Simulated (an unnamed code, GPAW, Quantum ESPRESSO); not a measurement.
# Simulated XPS, UPS and emission spectra of Mg3Sb2, part 7 of 8

Wanted: projected DOS of Mg3Sb2, weighted into photoemission and X-ray emission spectra, at several levels of theory.

unnamed code, Quantum ESPRESSO 7.5 and GPAW 26.7.0; DFT, PBE, plane-wave PAW, default files, scalar-relativistic (the session's first sound run).

So far. Step 6 (The same cell in Quantum ESPRESSO): The run ends at a pressure of 0.87 GPa, with forces up to 0.47 eV/Å. Step 9 (Quantum ESPRESSO: bands): On this path the gap is indirect, 0.30 eV, with the valence top at Γ and the conduction bottom at K. The least direct gap is 1.16 eV.

The database entry behind the starting cell differs from later determinations by our own check (about 0.5 % long), so it need not match the best structure at ambient conditions.

### Step 10. The same cell in GPAW

This step: DFT, PBE, PAW datasets of GPAW, plane waves, scalar-relativistic (GPAW 26.7.0).

GPAW, with its own PAW datasets and plane waves, is a further check on the main run's cell.

run.py reads:

```python
import json
import numpy as np
from ase import Atoms
from ase.parallel import paropen
from gpaw import GPAW, PW, FermiDirac, Mixer, MixerDif, setup_paths

atoms = Atoms(['Sb', 'Sb', 'Mg', 'Mg', 'Mg'],
              cell=[[4.582, 0.0, 0.0], [-2.291, 3.968128, 0.0], [0.0, 0.0, 7.244]],
              scaled_positions=[[0.666667, 0.333333, 0.765], [0.333333, 0.666667, 0.235], [0.0, 0.0, 0.0], [0.666667, 0.333333, 0.37], [0.333333, 0.666667, 0.63]],
              pbc=(True, True, True))
params = dict(mode=PW(420),
              xc='PBE',
              kpts={'size': (12, 12, 6), 'gamma': True},
              occupations=FermiDirac(0.05),
              nbands=-14,
              maxiter=200,
              txt='gs.txt')
atoms.calc = calc = GPAW(**params)
atoms.get_potential_energy()
ef = calc.get_fermi_level()
nk, ns = len(calc.get_ibz_k_points()), calc.get_number_of_spins()
out = dict(free=atoms.get_potential_energy(force_consistent=True), ef=ef, nel=calc.get_number_of_electrons(), cell=atoms.cell[:], frac=atoms.get_scaled_positions(wrap=False),
           eig=[[calc.get_eigenvalues(k, s) for k in range(nk)] for s in range(ns)], forces=atoms.get_forces(apply_constraint=False))
dense = calc.fixed_density(kpts={'size': (12, 12, 8), 'gamma': True}, txt='dos.txt')
out['eig_dense'] = [[dense.get_eigenvalues(k, s) for k in range(len(dense.get_ibz_k_points()))] for s in range(ns)]
dos = dense.dos(shift_fermi_level=False)
e = ef + np.arange(-30, 12, 0.05)
out['e'], out['dos'] = e - ef, dos.raw_dos(e, width=0.1)
kpts = [[0.0, 0.0, 0.0], [0.05, 0.0, 0.0], [0.1, 0.0, 0.0], [0.15, 0.0, 0.0], ..., [0.333333, 0.333333, 0.0]]  # list cut here
bands = calc.fixed_density(kpts=kpts, symmetry='off', txt='bands.txt', convergence={'bands': -3})
out['band_e'] = [[bands.get_eigenvalues(k, s) for k in range(len(kpts))] for s in range(ns)]
with paropen('out.json', 'w') as f:
    json.dump(out, f, default=lambda a: a.tolist())
```

On the command line:

```sh
> OMP_NUM_THREADS=1 mpirun -n 4 gpaw python run.py > run.log
```

Numbers of over 12 decimals in the logs are rounded to 6 here.

The program printed:

```text
__  _  _
 | _ |_)|_||  |
 |__||  | ||/\| - 26.7.0

units:  Angstrom and eV
cores:  4
OpenMP: True

Versions:

Paths:

Git-hashes:

OMP_NUM_THREADS: 1

Environment variables:
  GPAW_CPUPY:          False
  GPAW_DEBUG:          False
  GPAW_MPI_BACKEND:    cgpaw
  GPAW_MPI_OPTIONS:    None
  GPAW_NO_C_EXTENSION: False
  GPAW_NO_GPU_MPI:     False
  GPAW_TRACE:          False
  GPAW_USE_GPUS:       False

Input parameters:
  mode=PW(ecut=420.0),
  kpts=MonkhorstPack(size=(12, 12, 6), gamma=True),
  maxiter=200,
  nbands=-14,
  occupations=Occupations(name='fermi-dirac', width=0.05, fixmagmom=False),
  xc=XC(name='PBE')

Diagonalizing LCAO Hamiltonian
Converting LCAO to pw mode

         Mg  Sb

             Mg
         Sb

       Mg

Atoms  # Å, Bohr magnetons
|   | symbol |         x |        y |        z |    initial magnetic moments |
|---|--------|-----------|----------|----------|-----------------------------|
| 0 |     Sb |  2.291002 | 1.322708 | 5.541660 | ( 0.0000,  0.0000,  0.0000) |
| 1 |     Sb | -0.000002 | 2.645420 | 1.702340 | ( 0.0000,  0.0000,  0.0000) |
| 2 |     Mg |  0.000000 | 0.000000 | 0.000000 | ( 0.0000,  0.0000,  0.0000) |
| 3 |     Mg |  2.291002 | 1.322708 | 2.680280 | ( 0.0000,  0.0000,  0.0000) |
| 4 |     Mg | -0.000002 | 2.645420 | 4.563720 | ( 0.0000,  0.0000,  0.0000) |

Unit cell  # Å
| periodic |         x |        y |        z |  lengths |     angles |
|----------|-----------|----------|----------|----------|------------|
|      yes |  4.582000 | 0.000000 | 0.000000 | 4.582000 |  90.000000 |
|      yes | -2.291000 | 3.968128 | 0.000000 | 4.582000 |  90.000000 |
|      yes |  0.000000 | 0.000000 | 7.244000 | 7.244000 | 120.000003 |

Number of symmetries: 2
Symmetry operations  # r_c * U_cc + t_c -> r_c
|   | kind |            matrix            |
|---|------|------------------------------|
| 0 |  E   |  1, 0, 0,  0, 1, 0,  0, 0, 1 |
| 1 |  i   | -1, 0, 0,  0,-1, 0,  0, 0,-1 |

BZ-sampling:
  Number of BZ points: 864
  Number of IBZ points: 436

  Monkhorst-Pack size: [12, 12, 6]
  Monkhorst-Pack shift: [0.041667, 0.041667, 0.083333]

K-points  # in reciprocal-cell coordinates
|     |                                coordinates |     weight |
|-----|--------------------------------------------|------------|
|   0 | ( -0.00000000,  -0.00000000,   0.00000000) | 0.00115741 |
|   1 | ( -0.00000000,  -0.00000000,   0.16666667) | 0.00231481 |
|   2 | ( -0.00000000,  -0.00000000,   0.33333333) | 0.00231481 |
|   3 | ( -0.00000000,  -0.00000000,   0.50000000) | 0.00115741 |
|   4 | ( -0.00000000,   0.08333333,  -0.33333333) | 0.00231481 |
|   5 | ( -0.00000000,   0.08333333,  -0.16666667) | 0.00231481 |
|   6 | ( -0.00000000,   0.08333333,   0.00000000) | 0.00231481 |
|   7 | ( -0.00000000,   0.08333333,   0.16666667) | 0.00231481 |
|   8 | ( -0.00000000,   0.08333333,   0.33333333) | 0.00231481 |
|   9 | ( -0.00000000,   0.08333333,   0.50000000) | 0.00231481 |
| ... |                                            |            |
| 435 | (  0.50000000,   0.50000000,   0.50000000) | 0.00115741 |

Plane wave coefficients: 2616
Cutoff: 420.0 eV

Spin-components: 1 (collinear spins)
Bands:           44
Projectors:      27
Spin-degeneracy: 2
Datatype:        complex128

  Storage: CPU
  Wave functions: 797_747_456 bytes (199_436_864 per core)
  Projectors: 453_265_600 bytes (113_316_400 per core)

Parallelization:
  kpt:    4
  domain: 1
  band:   1

Density:
  Valence electrons: 60.0
  Components: 1
  Grid points: [24 24 35]
  Charge: 0.0  # |e|

Potential:
  Grid points: [24 24 35]

species:
  Sb:
    name:    Antimony
    Z:       51.0
    valence: 15
    core:    36
    charge:  0.0  # [|e|]
    file:    Sb.PBE.gz
    compensation charges:
      type: gauss
      rc: 0.36  # [Å]
      lmax: 2
    cutoffs:
      filter: 2.23  # [Å]
      core: 2.23  # [Å]
    projectors
    | kind |    occ | energy [eV] | rcut [Å] |
    |------|--------|-------------|----------|
    |   5s |  2.000 |     -12.815 |    1.154 |
    |   5p |  3.000 |      -4.830 |    1.233 |
    |   4d | 10.000 |     -33.514 |    1.196 |
    |    s |        |      14.396 |    1.154 |
    |    p |        |      22.381 |    1.233 |
    |    d |        |      -6.303 |    1.196 |

    Using partial waves for Sb as LCAO basis

  Mg:
    name:    Magnesium
    Z:       12.0
    valence: 10
    core:    2
    charge:  0.0  # [|e|]
    file:    Mg.PBE.gz
    compensation charges:
      type: gauss
      rc: 0.33  # [Å]
      lmax: 2
    cutoffs:
      filter: 1.86  # [Å]
      core: 0.54  # [Å]
    projectors
    | kind |    occ | energy [eV] | rcut [Å] |
    |------|--------|-------------|----------|
    |   2s |  2.000 |     -79.840 |    1.090 |
    |   3s |  2.000 |      -4.705 |    1.090 |
    |   2p |  6.000 |     -46.613 |    1.085 |
    |   3p |  0.000 |      -1.330 |    1.085 |
    |    d |        |       0.000 |    1.037 |

    Using partial waves for Mg as LCAO basis

Reference energy: -368912.051162  # eV

eigensolver:
  PPCG
  Converge bands: occupied
  niter=2

density mixing:
  MSR1-Mixer
  Pratt-step length: 0.05
  Maximum mixing coefficient: 0.75
  Old densities: 10
  SVD Regularization: 0.005
  Good broyden scale: 1.0
  Trust region scale: 1.0
  Backstep threshold: 4.0
  History deletion threshold: 6.0
  Fourier metric: weight=20.0, sigma=0.015

occupation numbers:
  Fermi-Dirac:
    width: 0.0500  # eV

poisson solver:
  ecut: 3360.0  # eV

xc functional:
  name: PBE with 2 nearest neighbor stencil

convergence criteria:
- Maximum [total energy] change in last 3 cyles: 0.0005 eV / valence electron
- Maximum integral of absolute [dens]ity change: 0.0001 electrons / valence electron
- Maximum integral of absolute [eigenst]ate change: 4e-08 eV^2 / valence electron
maximum number of iterations: 200

SCF iterations
|iter     |      energy | eigst |  dens |
|---------|-------------|-------|-------|
|iter:   1|  -15.693141 | +0.12 |       |
|iter:   2|  -15.642033 | -1.76 | -1.35 |
|iter:   3|  -15.773711 | -0.75 | -1.38 |
|iter:   4|  -15.388883 | -0.84 | -1.58 |
|iter:   5|  -15.274475 | -1.98 | -1.83 |
|iter:   6|  -15.277562 | -3.38 | -2.34 |
|iter:   7|  -15.277668c| -4.73 | -3.03 |
|iter:   8|  -15.277675c| -5.57 | -3.81 |
|iter:   9|  -15.277675c| -6.75 | -4.46c|
|iter:  10|  -15.277675c| -7.79c| -5.04c|

Converged in 10 steps
Energy contributions relative to reference atoms: (reference = -368912.051162)

Energy contributions:
  Kinetic:          -0.069005
  Coulomb:           2.872353
  Zero:              0.403479
  External:          0.000000
  Xc:              -18.484258
  Entropy:          -0.000488
  Spinorbit:         0.000000
  ----------------------------
  Free energy:     -15.277919
  Extrapolated:    -15.277675

dipole moment: (-3.293525, -5.704552, -10.413921)  # |e|*Ang

Fermi level: 4.745
Eigenvalues  # (at kpt = [-0.000, -0.000, 0.000])
| band index |      eig [eV] | occ [0-2] |
|------------|---------------|-----------|
|          0 |       -72.425 |     2.000 |
|        ... |               |           |
|         22 |        -5.539 |     2.000 |
|         23 |        -4.328 |     2.000 |
|         24 |        -0.161 |     2.000 |
|         25 |         3.623 |     2.000 |
|         26 |         3.623 |     2.000 |
|         27 |         4.336 |     1.999 |
|         28 |         4.336 |     1.999 |
|         29 |         4.650 |     1.739 |
|         30 |         5.829 |     0.000 |
|         31 |         6.010 |     0.000 |
|         32 |         7.817 |     0.000 |
|         33 |         7.817 |     0.000 |
|         34 |         8.751 |     0.000 |
|         35 |         8.838 |     0.000 |
|         36 |         8.838 |     0.000 |
|         37 |         9.798 |     0.000 |
|        ... |               |           |
|         43 |        11.394 |     0.000 |

Gap: 0.224 eV
Transition (v -> c):
  (s=0, k=0, n=29, [-0.00, -0.00, 0.00]) -> (s=0, k=330, n=30, [0.42, -0.42, 0.33])
Direct/indirect transitions are different
Direct gap: 1.180 eV
Transition at: (s=0, k=0, n=29, [-0.00, -0.00, 0.00])

Forces  # eV/Ang
|        x |        y |        z |
|----------|----------|----------|
| -0.00002 |  0.00000 |  0.46928 |  # Sb   0
|  0.00002 | -0.00000 | -0.46928 |  # Sb   1
|  0.00000 |  0.00000 |  0.00000 |  # Mg   2
| -0.00001 |  0.00001 | -0.15411 |  # Mg   3
|  0.00001 | -0.00001 |  0.15411 |  # Mg   4

  Forces:   0.985  #

Max RSS: 957.082  # MiB
```

Numbers from this step:

- free energy: -15.28 eV
- Fermi energy: 4.745 eV
- gap on the path: 0.2992 eV
- least direct gap on the path: 1.180 eV
- gap from the DOS mesh: 0.2304 eV

The electronic bands at the labelled points (eV, zero at the valence-band maximum; v1 is the highest filled band, c1 the lowest empty one):

```csv
point,v4,v3,v2,v1,c1,c2,c3,c4
Γ,-1.03,-0.31,-0.31,0.00,1.18,1.36,3.17,3.17
halfway,-2.38,-1.75,-0.64,-0.52,1.28,2.37,2.85,3.33
M,-3.12,-2.19,-2.15,-0.82,0.57,2.08,2.15,2.91
halfway,-3.02,-2.95,-2.11,-1.70,0.81,2.18,3.39,3.93
K,-3.50,-2.46,-2.46,-2.42,0.30,4.26,4.52,4.52
halfway,-3.08,-1.87,-1.10,-0.81,1.66,2.77,2.85,3.36
Γ,-1.03,-0.31,-0.31,0.00,1.18,1.36,3.17,3.17
halfway,-0.94,-0.94,-0.41,-0.41,1.51,1.98,2.96,2.96
A,-0.77,-0.77,-0.60,-0.60,1.89,1.98,2.86,2.86
halfway,-1.94,-1.63,-1.28,-1.22,1.06,2.03,3.43,3.57
L,-1.67,-1.64,-1.60,-1.46,0.52,1.44,1.86,2.41
halfway,-2.89,-2.63,-1.13,-1.05,1.35,1.70,2.83,2.92
H,-3.79,-3.29,-0.94,-0.94,1.97,1.97,2.50,2.67
halfway,-2.03,-2.00,-1.52,-1.44,1.74,2.72,3.09,3.59
A,-0.77,-0.77,-0.60,-0.60,1.89,1.98,2.86,2.86
jump to L,-1.67,-1.64,-1.60,-1.46,0.52,1.44,1.86,2.41
halfway,-2.57,-2.05,-1.48,-1.12,0.45,1.29,2.76,3.52
M,-3.12,-2.19,-2.15,-0.82,0.57,2.08,2.15,2.91
jump to H,-3.79,-3.29,-0.94,-0.94,1.97,1.97,2.50,2.67
halfway,-3.93,-2.83,-1.69,-1.69,1.03,3.05,3.05,4.08
K,-3.50,-2.46,-2.46,-2.42,0.30,4.26,4.52,4.52
```

The DOS has structure finer than the step of the table below, so its rows give means over 0.5 eV, whole bins alone (the curve runs from -11.4 to 5.54 eV). Peaks (eV: height): -8.76: 5.74, -4.26: 3.95, -3.66: 2.89, -1.06: 4.27, 2.54: 4.11, 3.34: 4.27.

The DOS by E, zero at the valence-band maximum; means over each step:

```csv
E (eV),DOS (states/eV/cell)
-11.0,0
-10.5,0.00797
-10.0,0.638
-9.5,1.78
-9.0,4.36
-8.5,1.21
-8.0,0
-7.5,0
-7.0,0
-6.5,0
-6.0,0
-5.5,0
-5.0,0.0950
-4.5,2.21
-4.0,3.05
-3.5,2.17
-3.0,2.33
-2.5,2.55
-2.0,3.15
-1.5,3.44
-1.0,3.59
-0.5,1.31
0.0,0.128
0.5,0.614
1.0,1.40
1.5,1.95
2.0,2.36
2.5,3.21
3.0,3.46
3.5,3.65
4.0,3.35
4.5,3.10
5.0,3.29
```

### Step 11. One cell, several programs

Each program ran the same cell and functional with its own potentials and basis. Levels are from each run's zero of energy.

| quantity | unnamed code | QE | GPAW |
| --- | --- | --- | --- |
| gap on the path (eV) | 0.29 | 0.30 | 0.30 |

### Step 12. GPAW with atomic orbitals

This step: DFT, PBE, PAW datasets of GPAW, numerical atomic orbitals (LCAO), scalar-relativistic (GPAW 26.7.0).

An atomic-orbital basis pays off in large cells; this run shows what it costs in accuracy.

run.py: that of step 10 with these lines changed.

```diff
@@ -10,3 +10,3 @@
               pbc=(True, True, True))
-params = dict(mode=PW(420),
+params = dict(mode='lcao',
               xc='PBE',
@@ -16,3 +16,5 @@
               maxiter=200,
-              txt='gs.txt')
+              txt='gs.txt',
+              basis='dzp',
+              h=0.2)
 atoms.calc = calc = GPAW(**params)
@@ -29,3 +31,3 @@
 kpts = [[0.0, 0.0, 0.0], [0.05, 0.0, 0.0], [0.1, 0.0, 0.0], [0.15, 0.0, 0.0], ..., [0.333333, 0.333333, 0.0]]  # list cut here
-bands = calc.fixed_density(kpts=kpts, symmetry='off', txt='bands.txt', convergence={'bands': -3})
+bands = calc.fixed_density(kpts=kpts, symmetry='off', txt='bands.txt')
 out['band_e'] = [[bands.get_eigenvalues(k, s) for k in range(len(kpts))] for s in range(ns)]
```

The program printed:

```text
__  _  _
 | _ |_)|_||  |
 |__||  | ||/\| - 26.7.0

units:  Angstrom and eV
cores:  4
OpenMP: True

Versions:

Paths:

Git-hashes:

OMP_NUM_THREADS: 1

Environment variables:
  GPAW_CPUPY:          False
  GPAW_DEBUG:          False
  GPAW_MPI_BACKEND:    cgpaw
  GPAW_MPI_OPTIONS:    None
  GPAW_NO_C_EXTENSION: False
  GPAW_NO_GPU_MPI:     False
  GPAW_TRACE:          False
  GPAW_USE_GPUS:       False

Input parameters:
  mode=LCAO(),
  basis={'default': 'dzp'},
  h=0.2,
  kpts=MonkhorstPack(size=(12, 12, 6), gamma=True),
  maxiter=200,
  nbands=-14,
  occupations=Occupations(name='fermi-dirac', width=0.05, fixmagmom=False),
  xc=XC(name='PBE')

         Mg  Sb

             Mg
         Sb

       Mg

Atoms  # Å, Bohr magnetons
|   | symbol |         x |        y |        z |    initial magnetic moments |
|---|--------|-----------|----------|----------|-----------------------------|
| 0 |     Sb |  2.291002 | 1.322708 | 5.541660 | ( 0.0000,  0.0000,  0.0000) |
| 1 |     Sb | -0.000002 | 2.645420 | 1.702340 | ( 0.0000,  0.0000,  0.0000) |
| 2 |     Mg |  0.000000 | 0.000000 | 0.000000 | ( 0.0000,  0.0000,  0.0000) |
| 3 |     Mg |  2.291002 | 1.322708 | 2.680280 | ( 0.0000,  0.0000,  0.0000) |
| 4 |     Mg | -0.000002 | 2.645420 | 4.563720 | ( 0.0000,  0.0000,  0.0000) |

Unit cell  # Å
| periodic |         x |        y |        z |  lengths |     angles |
|----------|-----------|----------|----------|----------|------------|
|      yes |  4.582000 | 0.000000 | 0.000000 | 4.582000 |  90.000000 |
|      yes | -2.291000 | 3.968128 | 0.000000 | 4.582000 |  90.000000 |
|      yes |  0.000000 | 0.000000 | 7.244000 | 7.244000 | 120.000003 |

Number of symmetries: 2
Symmetry operations  # r_c * U_cc + t_c -> r_c
|   | kind |            matrix            |
|---|------|------------------------------|
| 0 |  E   |  1, 0, 0,  0, 1, 0,  0, 0, 1 |
| 1 |  i   | -1, 0, 0,  0,-1, 0,  0, 0,-1 |

BZ-sampling:
  Number of BZ points: 864
  Number of IBZ points: 436

  Monkhorst-Pack size: [12, 12, 6]
  Monkhorst-Pack shift: [0.041667, 0.041667, 0.083333]

K-points  # in reciprocal-cell coordinates
|     |                                coordinates |     weight |
|-----|--------------------------------------------|------------|
|   0 | ( -0.00000000,  -0.00000000,   0.00000000) | 0.00115741 |
|   1 | ( -0.00000000,  -0.00000000,   0.16666667) | 0.00231481 |
|   2 | ( -0.00000000,  -0.00000000,   0.33333333) | 0.00231481 |
[...]
| ... |                                            |            |
[...]
basis functions: 103
Spin-components: 1 (collinear spins)
Bands:           44
Projectors:      27
Spin-degeneracy: 2
Datatype:        <class 'complex'>

  Storage: CPU
[...]
l=0, rc=9.2344 Bohr: 3s-sz confined orbital
        l=1, rc=3.1406 Bohr: 2p-sz confined orbital
        l=1, rc=12.7188 Bohr: 3p-sz confined orbital
        l=0, rc=1.8125 Bohr: 2s-dz split-valence wave
        l=0, rc=5.5156 Bohr: 3s-dz split-valence wave
        l=1, rc=2.0938 Bohr: 2p-dz split-valence wave
        l=1, rc=7.7969 Bohr: 3p-dz split-valence wave
        l=1, rc=9.2344 Bohr: p-type Gaussian polarization
      Number of RI-basis functions 0

Reference energy: -368912.051162  # eV

eigensolver:
  <gpaw.new.lcao.eigensolver.LCAOEigensolver object at 0xc570910afc0>
density mixing:
  MSR1-Mixer
  Pratt-step length: 0.05
  Maximum mixing coefficient: 0.75
  Old densities: 10
  SVD Regularization: 0.005
  Good broyden scale: 1.0
  Trust region scale: 1.0
  Backstep threshold: 4.0
  History deletion threshold: 6.0
  Fourier metric: weight=20.0, sigma=0.015

occupation numbers:
  Fermi-Dirac:
    width: 0.0500  # eV

FastPoissonSolver using
    Stencil: 8*3+1=25 point O(h^6) finite-difference Laplacian
    FFT axes: [np.int64(0), np.int64(1), np.int64(2)]
    FST axes: []

xc functional:
  name: PBE with 2 nearest neighbor stencil
interpolation: tri-quintic # 5. degree polynomial

convergence criteria:
- Maximum [total energy] change in last 3 cyles: 0.0005 eV / valence electron
- Maximum integral of absolute [dens]ity change: 0.0001 electrons / valence electron
- Maximum integral of absolute [eigenst]ate change: 4e-08 eV^2 / valence electron
maximum number of iterations: 200

SCF iterations
|iter     |      energy | eigst |  dens |
|---------|-------------|-------|-------|
|iter:   1|  -14.016319 |      c|       |
|iter:   2|  -13.984553 |      c| -1.41 |
|iter:   3|  -13.819551 |      c| -1.44 |
|iter:   4|  -13.820463 |      c| -2.06 |
|iter:   5|  -13.819708c|      c| -2.61 |
|iter:   6|  -13.819272c|      c| -2.86 |
|iter:   7|  -13.819275c|      c| -3.66 |
|iter:   8|  -13.819274c|      c| -4.49c|

Converged in 8 steps
Energy contributions relative to reference atoms: (reference = -368912.051162)

Energy contributions:
  Kinetic:          35.151804
  Coulomb:         -28.751906
  Zero:              0.222378
  External:          0.000000
  Xc:              -20.441193
  Entropy:          -0.000717
  Spinorbit:         0.000000
  ----------------------------
  Free energy:     -13.819633
  Extrapolated:    -13.819274

dipole moment: (-3.284624, -5.689136, -10.385779)  # |e|*Ang

Fermi level: 4.790
Eigenvalues  # (at kpt = [-0.000, -0.000, 0.000])
| band index |      eig [eV] | occ [0-2] |
|------------|---------------|-----------|
|          0 |       -72.295 |     2.000 |
|        ... |               |           |
|         22 |        -5.526 |     2.000 |
|         23 |        -4.301 |     2.000 |
[...]
|         37 |         9.994 |     0.000 |
|        ... |               |           |
|         43 |        16.178 |     0.000 |

Gap: 0.169 eV
Transition (v -> c):
  (s=0, k=0, n=29, [-0.00, -0.00, 0.00]) -> (s=0, k=330, n=30, [0.42, -0.42, 0.33])
Direct/indirect transitions are different
Direct gap: 1.134 eV
Transition at: (s=0, k=0, n=29, [-0.00, -0.00, 0.00])
```

The run was cut off at its time limit.

(Continued in part 8 of 8.)

[Logs are printed without paths, hosts, clocks, repeated set-up lines and the standing remarks that a program may print on its own settings, such as how far it seeks lower states.]

[Hosts, paths, dates, database ids (printed as entryN), source tags and the programs' standing remarks are cut or masked in the printed files.]

[Maps of the electrostatic potential energy from the unnamed code leave out the sawtooth potential of an applied field or a dipole correction, so their vacuum need not be flat; work functions include it.]

[Peak lists hold at most the 14 tallest peaks of each spectrum; further lines can be left out.]
